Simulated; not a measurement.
# Te_S in ZnS (F-43m), charge 0, part 2 of 2

Wanted: the geometry of Te_S at charge 0 in ZnS (F-43m), and the states that it brings. We take a cell of 54 host atoms with 1 S taken out and 1 Te put in.

Plane-wave PAW DFT, r2SCAN; relaxation and single points of a defect supercell.

So far: Set-up; Relaxation, r2SCAN.

## Step 3: Levels and charges at this geometry

Level of this step: plane-wave PAW DFT, r2SCAN; single point of a neutral defect supercell on the structure relaxed with r2SCAN; PAW set soft_1.

The relaxed structure is kept and the sampling changed to a 2×2×2 shifted mesh. This run also reports how far each state near the gap is spread.

The sampling is now a 2×2×2 shifted mesh.

Input file q0.point/input.yaml:

```yaml
crystal:
  checkpoint: "../q0.relax.run"
  host: checkpoint
basis:
  ecutwfc: 500
  xc_grid: 2
hamiltonian:
  xc: r2scan
  pseudopotentials: { kind: paw, paw: { folder: soft_1 } }
kpoints:
  mp_grid: { grid: [2, 2, 2], shift: [0.5, 0.5, 0.5] }
scf:
  occupations: { method: fermi_dirac, width: 0.01 }
  max_iter: 60
output:
  forces: true
  eigenvalues: true
  charged_corrections:
    epsilon: 6.09
    static_epsilon: 9.21
    defect_position: [0.25, 0.583333, 0.583333]
  eigenstates: { localisation: true }
  populations: true
  band_densities: [{ bands: [v1, v1] }, { bands: [c1, c1] }]
  write_density: true
  write_potential: true
  volumetric_format: npy
  elf: true
checkpoint:
  read: "../q0.relax.run"
  write: "../q0.point.run"
  compress: false
  write_wavefunctions: false
  write_every: 100000
```

Launch:

```bash
dft run input.yaml --threads 8 --pin off --max-ram 15073MiB --backend cpu --events-out ev --progress --plain --runs-dir out
```

Numbers of over 12 decimals in the logs are rounded to 6 here.

The log of the run:

```text
[...]
crystal.checkpoint: the structure is that of <dir>, a `relax` run, at its step 5: its result, under r2scan at a charge of 0 e; 54 atoms read, 0 with a starting moment; crystal.structure_sha256 for this input is
[...]
Crystal: 54 atoms, lattice volume = 1057.178 Å³
Basis set: ecut = 500 eV, 26813 PW (Γ), exchange–correlation on 180×180×180 points (8 copies of the dense FFT grid, shifted against one another)
Bands: 302, of which v1, the nominal top of the filled ones, is band 248 counted from 1 (247 counted from 0)
Symmetry: 1 space group operations
[...]
k-points: 4 of 8 (time reversal used)
[...]
Stability of the state it starts from, as read at its close in the unpolarized treatment: not read negative (Ritz values of 1 − χ₀K, real part plus size of imaginary part, from 0.92 to 1.1, by its mixing steps under no symmetry)
[...]
SCF iter   8: F=-120390.870134 eV  HF=-120390.870134 eV  |F-HF|=8.13e-8  |Δ(HF+E_count)|=   7.21e-8  Δρ=3.42e-6  dr2=6.52e-8  dr2_τ=1.59e-9  ethr=2.02e-11  ⟨swp⟩=22.2  Hψ=14320  notcnv=0
SCF 1 converged in 8 iterations: F = -120390.870134 eV  dr2 = 6.52e-8
[...]
SCF converged after 8 iterations
Free energy (F): -120390.870134 eV
[...]
Internal energy: -120390.870134 eV  (E = F + TS)
E sigma→0 (E₀):  -120390.870134 eV
Fermi energy:    7.457941 eV
[...]
--- Forces (eV/Å), atoms counted from 1 ---
  atom   1  Zn     0.02862603     0.02430348     0.02962904
  atom   2  S     -0.03078206    -0.03183073    -0.02879979
  [... 1 atom left out ...]
  atom   4  S     -0.02591577    -0.02551174    -0.01553364
  [... 3 atoms left out ...]
  atom   8  S     -0.01753293    -0.01388260    -0.01665273
  [... 1 atom left out ...]
  atom  10  Te    -0.01117254    -0.01884914    -0.01132793
  [... 1 atom left out ...]
  atom  12  S     -0.02588513    -0.03053478    -0.03132204
  [... 4 atoms left out ...]
  atom  17  Zn     0.04640468     0.01310627     0.02232694
  [... 4 atoms left out ...]
  atom  22  S     -0.01808398    -0.04238171    -0.03566712
  [... 5 atoms left out ...]
  atom  28  S     -0.02920621    -0.01858845    -0.02934606
  atom  29  Zn     0.00986644     0.04279213     0.01116975
  [... 3 atoms left out ...]
  atom  33  Zn     0.02167322     0.01420124     0.04379177
  [... 1 atom left out ...]
  atom  35  Zn     0.03252359     0.03275267     0.03393080
  [... 19 atoms left out ...]
  max |Σ_I F_I| component: 6.54e-4 eV/Å
--- Band table (eV) ---
[...]
[... further k-points left out ...]
--- Löwdin populations: 54 sites ---
  site symbol       q [e]
     0     Zn     10.6751
     1      S      7.1367
  [... 1 atom left out ...]
     3      S      7.1329
  [... 3 atoms left out ...]
     7      S      7.1328
  [... 1 atom left out ...]
     9     Te     17.0323
  [... 1 atom left out ...]
    11      S      7.1329
  [... 4 atoms left out ...]
    16     Zn     10.6954
  [... 4 atoms left out ...]
    21      S      7.1331
  [... 5 atoms left out ...]
    27      S      7.1330
    28     Zn     10.6954
  [... 3 atoms left out ...]
    32     Zn     10.6954
  [... 1 atom left out ...]
    34     Zn     10.6957
  [... 19 atoms left out ...]
  spilling = 0.010489 (of n_electrons = 496.000000)
--- Band densities, each state counted as filled ---
  window                                       electrons  max residual (eV)  cut levels
  bands: [v1, v1]                               2.000000             3.4e-9           1
  bands: [c1, c1]                               2.000000             2.3e-4           0
```

Wall time 1.9 min (8 threads of Arm Neoverse V1, shared host); peak memory 7.3 GiB.

Under r2SCAN at a 2×2×2 shifted mesh the largest force component on this structure is 0.05 eV/Å.

States next to the filling edge at the first k-point, on the run's own zero (eigenstates.tsv). The participation number counts the atoms that a state is spread over, of 54; bands count from 0.

| spin | band | energy (eV) | occupation | participation | largest share on | share |
| --- | --- | --- | --- | --- | --- | --- |
| both | 242 | 5.198 | 2.00 | 35.9 | S38 | 0.05 |
| both | 243 | 5.475 | 2.00 | 30.7 | Te10 | 0.09 |
| both | 244 | 5.475 | 2.00 | 30.7 | Te10 | 0.09 |
| both | 245 | 5.538 | 2.00 | 9.3 | Te10 | 0.27 |
| both | 246 | 5.947 | 2.00 | 14.3 | Te10 | 0.20 |
| both | 247 | 5.948 | 2.00 | 14.3 | Te10 | 0.20 |
| both | 248 | 8.961 | 0.00 | 51.9 | Zn1 | 0.02 |
| both | 249 | 9.647 | 0.00 | 50.0 | Zn35 | 0.03 |
| both | 250 | 9.803 | 0.00 | 46.9 | Zn3 | 0.04 |
| both | 251 | 9.944 | 0.00 | 49.4 | Zn35 | 0.05 |
| both | 252 | 9.961 | 0.00 | 48.7 | Zn33 | 0.03 |

Under r2SCAN at the first k-point of a 2×2×2 shifted mesh, the highest filled state is spread over 14 of 54 atoms, and the lowest empty one, 3.01 eV above it, is spread over 52 of 54 atoms.

Löwdin populations of the atoms near the centre, and their excess over far atoms of the same element, which can also hold differences between inequivalent host sites (the log counts sites from 0):

| atom | distance from the centre (Å) | electrons | excess |
| --- | --- | --- | --- |
| Te10 | 0.01 | 17.032 | - |
| Zn35 | 2.53 | 10.696 | 0.022 |
| Zn29 | 2.53 | 10.695 | 0.022 |
| Zn33 | 2.54 | 10.695 | 0.022 |
| Zn17 | 2.54 | 10.695 | 0.022 |
| S4 | 3.85 | 7.133 | -0.002 |
| S22 | 3.85 | 7.133 | -0.002 |
| S28 | 3.85 | 7.133 | -0.002 |

Smooth density of the highest filled band in the ac plane at fractional y = 0.583, through the centre, with atoms of S and Te within 0.45 Å of it.

Ten steps, logarithmic in the rise over the least value, from '_' (0.000 Å⁻³) to '@' (0.061 Å⁻³), each cell a mean:
```
..______::==****++--..____..::--++++==::______..--++%%@@%%**::..
==::____..::----::--::..____..::====::..::..____::--**####--++**
**==..____..::==++**++--..______..::::==++==::____..::::--**%%%%
##++::______..==++****==::________..::==++==--..______..--**%%%%
++--....::......--====--::__________..::----::..________::==++**
::::--==++++==--....::::..____________........__________....::::
====++**##%%##**==::__::......::::..______........::..________::
--==**%%@@@@@@%%**==::......::======::..__....::::======::......
..--++##@@@@@@%%**====--....::==****==::--::....--++****==::--::
--..--**##%%##@@@@******==::..--++**==--++==::..::==**##**::++++
++::..--==**==**@@@@%%%%**==::..--==----****==::..::==++++::**##
++--..__::--==**##%%@@@@%%**--..__..::--++++==--..__..::::::++**
----..____..--++##%%@@@@%%**==..______..::----::..__________::--
....________..--++**######++--..__________....________________..
______..::::::..::==++++++--..::----::..__________....::..______
______..--++++++--..::====::--++####**--..________::--==--::..__
______..--++**##**==....::::--**%%@@%%++::________::==++++--::..
..______..::========::..__..::++##%%**--====::..__..::====..::--
--::______..--++++++--..____..::====--##%%##++--..____..::::==++
==::..____..--++####**--..________..==##@@%%##==::______..--==++
--::________..--++++++==::__________::++**##**==::________..::--
..________......::------::__________..::--====--::::::....______
______..::----::......::..__........____..::::::--==++++==::____
______..--++++++==::........::--==--::____....::--**##%%##++::__
```
Columns run along a (11.4 Å), rows up along c (11.4 Å). Atoms in or near the plane, at fractional coordinates: S at (0.25, 0.25), Te at (0.25, 0.58), S at (0.25, 0.92), S at (0.59, 0.25), S at (0.59, 0.58), S at (0.58, 0.92), S at (0.92, 0.25), S at (0.91, 0.58), S at (0.91, 0.92).

Smooth density of the lowest empty band in the ac plane at fractional y = 0.583, through the centre, with atoms of S and Te within 0.45 Å of it.

Ten steps, logarithmic in the rise over the least value, from '_' (0.13 × 1e-3 Å⁻³) to '@' (9.01 × 1e-3 Å⁻³), each cell a mean:
```
**####**++++####%%**--==++**++**%%@@%%%%**==++++==::**%%%%##**++
==++**++==**%%%%##%%**::==++==++%%@@%%%%%%**--====--++%%%%##%%##
##--::--::++%%@@@@%%##==--====--**%%@@@@@@##::--++++==**%%@@@@@@
##==......::++##%%%%##====++++==--++##@@@@##----++++++++++##%%@@
++==::........--==++==++********++==--++****++++++******++====++
------::::..______::==**####****++++==++++******************++==
++==----::::::....--==**####****========++********++====++++****
==----::::::----------==++**++++++++==----==++**++======++======
::::::::::------====------==--++##%%####++::--====--++####%%##++
++::....::====::::====--......==%%@@%%##%%++........++%%%%%%@@%%
##==....::======----==--::____::**@@@@%%##**--__..__--##%%%%%%@@
**==::::::--======------::..__..--**######++--::::::::--**######
++++====--::::::--::::::::::......::--==++++++++====------==++++
####**++==--........::::--::::....::==**########**++======++**##
%%%%%%##++----::..::--------------::--**##%%%%%%##**++====++**##
##%%%%##++++**##++----==++==--++####++==**##%%%%##++++####++==**
**######++**%%@@@@##--++**++--++%%@@@@##++**######==++%%@@@@##==
==++****++**%%%%%%@@**==****++==##@@%%####++++****==++%%@@%%%%%%
##==========##%%%%%%##====****++++%%%%%%%%##----======##@@@@%%@@
##++====--::==##%%##**--==++****++++**%%%%##==__::----++##%%%%%%
++++++++==--..::--======++++****++++==--====--....::----========
####****++--::__..--==++******++++++++==----::::::....::==++****
%%%%####++--::____--++********==--::--==++++==--::::::..::++####
##%%%%##++==++++==::--++******++**++++====++++==--::++****==++##
```
Columns run along a (11.4 Å), rows up along c (11.4 Å). Atoms in or near the plane, at fractional coordinates: S at (0.25, 0.25), Te at (0.25, 0.58), S at (0.25, 0.92), S at (0.59, 0.25), S at (0.59, 0.58), S at (0.58, 0.92), S at (0.92, 0.25), S at (0.91, 0.58), S at (0.91, 0.92).

Valence density in the ac plane at fractional y = 0.583, through the centre, with atoms of S and Te within 0.45 Å of it. It is the smooth field of the valence electrons, not physical close to the nuclei.

Values in e/Å³, 13 rows by 16 columns, each cell a mean:
```
 0  0  1  1  1  0  0  0  1  1  1  0  0  1  1  1
 0  0  0  1  1  1  0  0  1  1  1  0  0  0  1  1
 0  0  0  0  0  0  0  0  0  0  0  0  0  0  0  0
 0  0  0  0  0  0  0  0  0  0  0  0  0  0  0  0
 0  0  1  4  2  0  0  0  1  1  1  0  0  1  1  1
 0  0  0  6 10  1  0  0  1  1  1  0  0  1  1  1
 0  0  0  0  1  1  0  0  0  1  1  0  0  0  0  1
 0  0  0  0  0  0  0  0  0  0  0  0  0  0  0  0
 0  0  0  1  0  0  0  0  1  1  0  0  0  1  1  0
 0  0  0  1  1  1  0  0  1  1  1  0  0  1  1  1
 0  0  0  1  1  1  0  0  0  1  1  0  0  0  1  1
 0  0  0  0  0  0  0  0  0  0  0  0  0  0  0  0
 1  0  0  0  0  1  0  0  0  0  0  1  0  0  0  0
```
Columns run along a (11.4 Å), rows up along c (11.4 Å). Atoms in or near the plane, at fractional coordinates: S at (0.25, 0.25), Te at (0.25, 0.58), S at (0.25, 0.92), S at (0.59, 0.25), S at (0.59, 0.58), S at (0.58, 0.92), S at (0.92, 0.25), S at (0.91, 0.58), S at (0.91, 0.92).

## Step 4: What came out

```json
{
 "charge": "0",
 "total moment": "none, the run has no spin polarisation",
 "energy gained in the first finished relaxation of this state as set up": "1.33 eV, from the randomly displaced start",
 "largest displacement from the ideal sites": "0.21 Å",
 "neighbours of Te10": "Zn 2.53, Zn 2.54, Zn 2.54, Zn 2.54, S 3.85, S 3.85, S 3.85, S 3.85, S 3.85, S 3.86, S 3.86, S 3.86, S 3.86, S 3.86 Å",
 "move of Te10 off its site": "0.00 Å",
 "highest filled state at the first k-point": "spread over 14 of 54 atoms",
 "lowest empty state at the first k-point": "3.01 eV above it, spread over 52 of 54 atoms"
}
```

What this shows: At charge 0 the cell relaxes by 1.33 eV from its start (a figure that depends in part on that start) in its first finished relaxation; after the last one (r2SCAN) atoms stand up to 0.21 Å from the ideal sites; at the first k-point the highest filled state is spread over 14 of 54 atoms and the lowest empty one lies 3.01 eV above it. place-levels (r2SCAN) holds charge 0 at 0 μB, and puts (+1/0) at 0.00 eV (with band filling) and (0/−1) at 2.71 eV (with band filling) above the valence top, with a gap of 2.70 eV. The energy fell by 1.333 eV from the randomly displaced start; against the sites as typed, Zn33 ends farthest off, by 0.21 Å, once the mean shift is taken out. Keep in mind: r2SCAN makes the gap too small and tends to spread out bound carriers; spin–orbit coupling, which can matter with heavy atoms, is left out.

[Logs are printed without paths, hosts, clocks, repeated set-up lines and the standing remarks that a program may print on its own settings, such as how far it seeks lower states.]

[Hosts, paths, dates, database ids (printed as entryN), source tags and the programs' standing remarks are cut or masked in the printed files.]

[A defect's name tells the site on which it was built; relaxed atoms can leave that site.]

[For some hosts the program warned that the k-mesh of the response run may be too coarse for force constants and the static dielectric constant; such warnings are not shown here.]
